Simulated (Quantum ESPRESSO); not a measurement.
Entries from a set of simulations; values are calculated unless marked as measured. Some values are withheld and marked by numbers in brackets.

**CdS (Hawleyite): zone-centre phonons**

It takes space group F-43m (No. 216, cubic). Conventional cell: a = 5.911 Å, b = 5.911 Å, c = 5.911 Å, α = 90.00°, β = 90.00°, γ = 90.00°. Nearest to Cd lie 4 S at 2.56 Å. S has 4 Cd at 2.56 Å nearest. Farther neighbours and most contacts between anions are not listed.

| Property | Result |
| --- | --- |
| method | DFT PBE, scalar-relativistic, plane waves, GBRV ultrasoft pseudopotentials |
| program | Quantum ESPRESSO 7.5 |
| settings of one run | cutoff 50 Ry, 8×8×8 k-mesh, fixed occupations, response threshold 1.00e-18, field response on, q point (0, 0, 0) |
| notes | These are harmonic frequencies at zero temperature: anharmonic shifts and linewidths and thermal expansion are left out. |
| space group after relaxation | F-43m |
| volume per atom | 25.8 Å³ |
| gap on the k-mesh | 1.03 eV |
| highest optical zone-centre mode (no LO-TO term) | 221.4 cm⁻¹ |
| highest mode moved by the LO-TO term | [1] |
| mean high-frequency dielectric constant | 6.81 |
| largest Born charge in size (third of the trace) | 2.26 e |
| mean static dielectric constant | 10.8 |
| imaginary optical modes at the zone centre (no q mesh in this session) | none |

**Question.** What are the withheld values?

[1] highest mode moved by the LO-TO term (CdS (Hawleyite)): 278.5 cm⁻¹. Along the directions run, the highest mode that the macroscopic field moves lies at 278 cm⁻¹.

Wall times in the study that this comes from, which may hold more runs than are used here (PBE, CdS, 2 atoms), on shared hosts:

| program | run | k-mesh | cutoff | hardware | runs | wall time |
| --- | --- | --- | --- | --- | --- | --- |
| Quantum ESPRESSO's pw.x | SCF | 6×6×6 | 50 Ry | 4 MPI ranks of Intel Xeon Platinum 8375C at 2.90GHz (Ice Lake) | 1 | 4.5 s |
| Quantum ESPRESSO's pw.x | cell relaxation | 8×8×8 | 60 Ry | 4 MPI ranks of Intel Xeon Platinum 8375C at 2.90GHz (Ice Lake) | 1 | 51 s |
| Quantum ESPRESSO's pw.x | SCF | 8×8×8 | 50 Ry | 4 MPI ranks of Intel Xeon Platinum 8375C at 2.90GHz (Ice Lake) | 6 | 7.4 to 12 s each |
| Quantum ESPRESSO's ph.x | phonons by linear response | 8×8×8 | 50 Ry | 4 MPI ranks of Intel Xeon Platinum 8375C at 2.90GHz (Ice Lake) | 5 | 95 s to 2.2 min each |
| Quantum ESPRESSO's dynmat.x | zone-centre modes, IR and Raman | 8×8×8 | 50 Ry | 1 thread of Intel Xeon Platinum 8375C at 2.90GHz (Ice Lake) | 2 | 0.56 s each |

Each time is that of one step. Some steps read the files of earlier runs, which need not all be listed here.

[Hosts, paths, dates, database ids (printed as entryN), source tags and the programs' standing remarks are cut or masked in the printed files.]
